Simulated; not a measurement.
# MnSe (Fm-3m): cost and accuracy of phonon frequencies, part 3 of 3

Wanted: the same phonon run on MnSe (Fm-3m) at several levels of theory.

DFT PBEsol, scalar-relativistic, plane waves, PAW (the session's first sound run).

So far, highest optical mode at the zone centre (no LO-TO term) (cm⁻¹): step 9 (phonons at this level, level PBEsol, PAW) 175.

The database entry behind the starting cell differs from later determinations by our own check (about 0.4 % short), so it need not match the best structure at ambient conditions.

### Step 11. Phonons at this level, level PBEsol+U, PAW, U eff Mn: 3.9 eV

Level of this step: DFT PBEsol+U, scalar-relativistic, plane waves, PAW.

Phonons at this level's own cell.

Input file input.yaml:

```yaml
crystal:
  lattice:
    - [2.726262391, 0.0, -2.726262391]
    - [2.726262391, -2.726262391, 0.0]
    - [-2.7080511744, -2.7080511744, -5.4343135654]
  atoms:
    - { symbol: Mn, position: [0.0, 0.5, 0.5], spin: -4.91 }
    - { symbol: Mn, position: [0.0, 0.0, 0.0], spin: 4.91 }
    - { symbol: Se, position: [0.5000000006, 0.2499999997, 0.7499999991] }
    - { symbol: Se, position: [0.4999999994, 0.7500000003, 0.2500000009] }
kpoints:
  mp_grid: { grid: [12, 12, 12] }
hamiltonian:
  xc: pbesol
  hubbard: { sites: [{ species: Mn, l: d, u_eff: 3.9 }] }
scf:
  occupations: { method: gaussian, width: 0.02 }
  convergence: { dr2_threshold: 1.0e-10 }
output:
  eigenvalues: true
  populations: true
magnetization:
  spin_polarized: true
phonons:
  method: dfpt
  dielectric: true
  rigid_motions: translations
  raman: true
```

Started as:

```sh
dft run input.yaml --threads 8 --pin off --max-ram 14336MiB --backend cpu --events-out ev --progress --plain --runs-dir out
```

Numbers of over 12 decimals in the logs are rounded to 6 here.

The program printed:

```text
Error: dielectric.raman / phonons.raman: true with hamiltonian.hubbard — the second order of the response to a field, which gives the Raman tensors, holds no Hubbard term; remove raman, or drop the hubbard correction
```

The job ended after 0.02 s (8 threads of Arm Neoverse V2, shared host; peak memory 0.032 GiB).

The program refused the input before any cycle.

The program's message: “Error: dielectric.raman / phonons.raman: true with hamiltonian.hubbard — the second order of the response to a field, which gives the Raman tensors, holds no Hubbard term; remove raman, or drop the hu …”

### Step 12. Phonons at this level, level PBEsol+U, PAW, U eff Mn: 3.9 eV (run 2)

Phonons at this level's own cell.

Changes to input.yaml since step 11:

```diff
@@ -27,2 +27 @@
   rigid_motions: translations
-  raman: true
```

The program printed:

```text
[...]
Crystal: 4 atoms, lattice volume = 80.646 Å³
Basis set: ecut = 420 eV, 1551 PW (Γ), exchange–correlation on 90×90×90 points (8 copies of the dense FFT grid, shifted against one another)
Bands: 44, of which v1, the nominal top of the filled ones, is band 31 counted from 1 (30 counted from 0)
Symmetry: 12 space group operations
[...]
k-points: 189 of 1728
[...]
ω (cm⁻¹)  modes    IR ((D/Å)²/amu)
[...]
142.85      1            10.1484
        171.40      1             0.0000
        201.37      1             0.0000
        222.53      1            10.4530
--- Löwdin populations: 4 sites ---
  site symbol       q [e]    m [muB]
     0     Mn     13.8858    -4.6830
     1     Mn     13.8858     4.6830
     2     Se     16.9777    -0.0000
     3     Se     16.9777    -0.0000
  spilling = 0.004405 (of n_electrons = 62.000000)
[key lines of the parts left out:]
SCF converged after 3 iterations
Magnetization: 0.0000 μB (31.0000 up, 31.0000 down)
Free energy (F): -18585.350659 eV
Fermi energy:    11.088873 eV
```

It took 14 min on 8 threads; peak memory 11 GiB.

Without the LO-TO term. Patterns of degenerate modes are one choice out of their space. The modes at Γ (shares of kinetic energy by element, %):

| mode | frequency (cm⁻¹) | Mn % | Se % |
| --- | --- | --- | --- |
| 1 | 0.0 | 41 | 59 |
| 2 | 0.0 | 41 | 59 |
| 3 | 0.0 | 41 | 59 |
| 4 | 92.3 | 0 | 100 |
| 5 | 92.3 | 0 | 100 |
| 6 | 121.5 | 100 | 0 |
| 7 | 121.5 | 100 | 0 |
| 8 | 134.4 | 59 | 41 |
| 9 | 134.4 | 59 | 41 |
| 10 | 146.9 | 59 | 41 |
| 11 | 171.4 | 0 | 100 |
| 12 | 201.4 | 100 | 0 |

The highest optical mode at the zone centre (no LO-TO term) is 201.4 cm⁻¹, +26.6 cm⁻¹ against the base run, at a volume +8.7 % from the base. Acoustic zeros apart, the lowest mode solved is real, 92.3 cm⁻¹.

### Step 13. Relaxation at the next level, level LDA, PAW

LDA is the simplest rung. It overbinds, so a smaller cell is to be expected. The cell is relaxed at this level first, starting from the base cell; the level goes from PBEsol, PAW to LDA, PAW.

This step: DFT LDA, scalar-relativistic, plane waves, PAW.

Input file input.yaml:

```yaml
crystal:
  lattice:
    - [2.6512695772, 0.0, -2.6512695772]
    - [2.6512695772, -2.6512695772, 0.0]
    - [-2.6351867383, -2.6351867383, -5.2864563155]
  atoms:
    - { symbol: Mn, position: [0.0, 0.5, 0.5], spin: -4.46 }
    - { symbol: Mn, position: [0.0, 0.0, 0.0], spin: 4.46 }
    - { symbol: Se, position: [0.5000000003, 0.2499999998, 0.7499999995] }
    - { symbol: Se, position: [0.4999999997, 0.7500000002, 0.2500000005] }
kpoints:
  mp_grid: { grid: [12, 12, 12] }
hamiltonian:
  xc: lda
scf:
  occupations: { method: gaussian, width: 0.02 }
output:
  forces: true
  stress: true
  eigenvalues: true
  populations: true
magnetization:
  spin_polarized: true
relax:
  adjacent_minimum: "off"
  f_tol: 0.001
  max_steps: 60
  cell: { stress_tol: 0.01 }
```

The program printed:

```text
[...]
Crystal: 4 atoms, lattice volume = 74.206 Å³
Basis set: ecut = 420 eV, 1443 PW (Γ)
Bands: 43, of which v1, the nominal top of the filled ones, is band 31 counted from 1 (30 counted from 0)
Symmetry: 12 space group operations
[...]
k-points: 189 of 1728
[...]
Starting moments: Σ|m| = 8.92 μB on 2 of 4 sites
[...]
- { symbol: Mn, position: [0, 0, 0] }
    - { symbol: Se, position: [0.500000, 0.250000, 0.749999] }
    - { symbol: Se, position: [0.500000, 0.750000, 0.250001] }
--- Löwdin populations: 4 sites ---
  site symbol       q [e]    m [muB]
     0     Mn     14.1519    -4.1188
     1     Mn     14.1519     4.1188
     2     Se     16.7087    -0.0000
     3     Se     16.7087    -0.0000
  spilling = 0.004496 (of n_electrons = 62.000000)
[key lines of the parts left out:]
SCF converged after 10 iterations
Magnetization: 0.0000 μB (31.0000 up, 31.0000 down)
Free energy (F): -18449.438661 eV
Fermi energy:    12.911691 eV
P = ⅓ Tr σ = -0.0065 GPa (-0.065 kbar)
```

The job ended after 37 s (8 threads; peak memory 1.1 GiB; 4.6 min of CPU time).

Step by step:

| step | energy less that of the first step (eV) | largest force component (eV/Å) | pressure (GPa) | volume (Å³) |
| --- | --- | --- | --- | --- |
| 1 | 0.0000 | 0.0000 | -3.67 | 74.21 |
| 2 | -0.0452 | 0.0000 | 0.06 | 70.43 |
| 3 | -0.0452 | 0.0000 | 0.00 | 70.48 |
| 4* | -0.0443 | 0.0000 | -0.01 | 70.48 |

Relaxation steps marked * repeat the geometry before them on a plane-wave basis chosen anew for their cell, so energy and pressure can jump there.

Forces are held to the 12 operations that the run works with; a distortion that breaks them can't arise in this run.

| cell as run | before | after | change |
| --- | --- | --- | --- |
| a (Å) | 3.749 | 3.679 | -1.9 % |
| b (Å) | 3.749 | 3.679 | -1.9 % |
| c (Å) | 6.468 | 6.376 | -1.4 % |
| β (°) | 73.15 | 73.23 | +0.1 % |
| volume (Å³/atom) | 18.55 | 17.62 | -5.0 % |

Final coordinates:

```xyz
4
Lattice="2.6017 0.0000 -2.6017 2.6017 -2.6017 0.0000 -2.6035 -2.6035 -5.2052" Properties=species:S:1:pos:R:3 pbc="T T T"
Mn   -0.0009   -2.6026   -2.6026
Mn    0.0000    0.0000    0.0000
Se   -0.0013   -2.6030   -5.2048
Se    2.6013   -2.6022   -2.6022
```

This step gave:

| Property | Result |
| --- | --- |
| absolute magnetization | 8.285 μB |
| site moments | -3.884, 3.884, -5.99e-7, -5.99e-7 μB |
| pressure | -0.006465 GPa |
| volume per atom | 17.62 Å³ |
| gap on the k-mesh | 0 eV |

The volume is 17.62 Å³/atom, -5.0 % against the base level.

### Step 14. Phonons at this level, level LDA, PAW

Phonons at this level's own cell.

input.yaml, the sections that differ from step 13:

```yaml
crystal:
  lattice:
    - [2.6017482436, 0.0, -2.6017482436]
    - [2.6017482436, -2.6017482436, 0.0]
    - [-2.6034781081, -2.6034781081, -5.2052263517]
  atoms:
    - { symbol: Mn, position: [0.0, 0.5, 0.5], spin: -4.27 }
    - { symbol: Mn, position: [0.0, 0.0, 0.0], spin: 4.27 }
    - { symbol: Se, position: [0.5000004464, 0.2499997768, 0.7499993304] }
    - { symbol: Se, position: [0.4999995536, 0.7500002232, 0.2500006696] }
output:
  eigenvalues: true
  populations: true
phonons:
  method: dfpt
# kpoints, hamiltonian, scf, magnetization: as in step 13
# relax: removed
```

The program printed:

```text
[...]
Crystal: 4 atoms, lattice volume = 70.481 Å³
Basis set: ecut = 420 eV, 1401 PW (Γ), exchange–correlation on 90×90×90 points (8 copies of the dense FFT grid, shifted against one another)
Bands: 43, of which v1, the nominal top of the filled ones, is band 31 counted from 1 (30 counted from 0)
Symmetry: 12 space group operations
[...]
k-points: 189 of 1728
[...]
ASR residual per site (eV/Å²): 6.54e-5 1.85e-5 1.51e-5 1.51e-5
[...]
non-analytic LO–TO correction: not included (Born effective charges unavailable; polar crystals: no LO–TO splitting at Γ)
--- Löwdin populations: 4 sites ---
  site symbol       q [e]    m [muB]
     0     Mn     14.1519    -4.1188
     1     Mn     14.1519     4.1188
     2     Se     16.7087    -0.0000
     3     Se     16.7087    -0.0000
  spilling = 0.004496 (of n_electrons = 62.000000)
[key lines of the parts left out:]
SCF converged after 6 iterations
Magnetization: 0.0000 μB (31.0000 up, 31.0000 down)
Free energy (F): -18449.438662 eV
Fermi energy:    12.911692 eV
```

Wall time 2.4 min (8 threads); peak memory 6.1 GiB.

Without the LO-TO term. Patterns of degenerate modes are one choice out of their space. The modes at Γ (shares of kinetic energy by element, %):

| mode | frequency (cm⁻¹) | Mn % | Se % |
| --- | --- | --- | --- |
| 1 | 0.0 | 41 | 59 |
| 2 | 0.0 | 41 | 59 |
| 3 | 0.0 | 41 | 59 |
| 4 | 99.3 | 100 | 0 |
| 5 | 99.3 | 100 | 0 |
| 6 | 100.7 | 0 | 100 |
| 7 | 100.7 | 0 | 100 |
| 8 | 104.2 | 59 | 41 |
| 9 | 104.2 | 59 | 41 |
| 10 | 152.8 | 100 | 0 |
| 11 | 181.8 | 0 | 100 |
| 12 | 183.7 | 59 | 41 |

The highest optical mode at the zone centre (no LO-TO term) is 183.7 cm⁻¹, +8.8 cm⁻¹ against the base run, at a volume -5.0 % from the base. Acoustic zeros apart, the lowest mode solved is real, 99.3 cm⁻¹.

### Step 15. The series together

Times are for 8 threads of Arm Neoverse V2, shared host. Results by setting:

| no. | level | highest optical mode at the zone centre (no LO-TO term) (cm⁻¹) | volume per atom (Å³) | lowest optical zone-centre mode (cm⁻¹) | time | memory (GiB) |
| --- | --- | --- | --- | --- | --- | --- |
| 1 | PBEsol, PAW | 174.8 | 18.55 | 95.58 | 8.5 min | 8.4 |
| 2 | PBEsol+U, PAW | 201.4 | 20.16 | 92.34 | 14 min | 11 |
| 3 | LDA, PAW | 183.7 | 17.62 | 99.26 | 2.4 min | 6.1 |

### Step 16. The ladder

All rungs together, with their cost.

Cost is the CPU time of the rung's last relaxation and its phonon run, which differ in method or in what they compute, so the costs are not like for like. Ladder, by row:

| level | volume (Å³/atom) | gap on mesh (eV) | highest optical mode at Γ (cm⁻¹) | lowest solved mode, acoustic zeros apart (cm⁻¹) | highest frequency (cm⁻¹) | zero-point energy (eV/cell) | mean ε∞ | core-minutes |
| --- | --- | --- | --- | --- | --- | --- | --- | --- |
| PBEsol, PAW | 18.55 | 0.312 | 174.8 | 95.6 | – | – | 18.1 | 67.3 |
| PBEsol+U, PAW | 20.16 | 1.376 | 201.4 | 92.3 | – | – | 9.162 | 114.2 |
| LDA, PAW | 17.62 | 0 | 183.7 | 99.3 | – | – | – | 22.1 |

### Step 17. Summary of results

```json
{
 "highest optical mode at the zone centre (no LO-TO term), PBEsol, PAW": "175 cm⁻¹",
 "highest optical mode at the zone centre (no LO-TO term), PBEsol+U, PAW": "201 cm⁻¹",
 "highest optical mode at the zone centre (no LO-TO term), LDA, PAW": "184 cm⁻¹"
}
```

**Reading.** Across the rungs the highest optical mode at the zone centre (no LO-TO term) spans 175 cm⁻¹ (PBEsol, PAW) to 201 cm⁻¹ (PBEsol+U, PAW), a spread of 15.2 % of the base value, while the cell spans 17.62 (LDA, PAW) to 20.16 Å³/atom (PBEsol+U, PAW). The phonon runs cost from 17 min (LDA, PAW) to 1.8 h (PBEsol+U, PAW) of CPU time. The rungs differ in method, mesh or in what they compute (field response, Raman tensors), so these times are not like for like. The lowest optical mode at Γ spans 92 cm⁻¹ (PBEsol+U, PAW) to 99 cm⁻¹ (LDA, PAW). The gap on the mesh is under 0.05 eV for LDA, PAW and larger for the other rungs. With the field response the log warns that the k mesh is coarse for the force constants too, so the frequencies may not be converged. The magnetic order is imposed (antiferromagnetic, q = (0.5, 0.5, 0.5), in the reciprocal basis of the primitive cell) and the runs use its cell of 4 atoms, a multiple of the chemical cell, so that Γ here also holds zone-boundary modes of the chemical cell; it can lower the symmetry of the database entry. The magnetic state is the one that the run reached from its starting moments; a lower one was not ruled out. With no gap, or one that is small against the smearing, the frequencies hang on the k mesh and the smearing, most of all near Kohn anomalies. In at least one run the field response is not settled by the k meshes in reach, so its dielectric tensor, Born charges and longitudinal modes are rough. These are harmonic frequencies at zero temperature: anharmonic shifts, linewidths and thermal expansion are left out.

[Logs are printed without paths, hosts, clocks, repeated set-up lines and the standing remarks that a program may print on its own settings, such as how far it seeks lower states.]

[Hosts, paths, dates, database ids (printed as entryN), source tags and the programs' standing remarks are cut or masked in the printed files.]
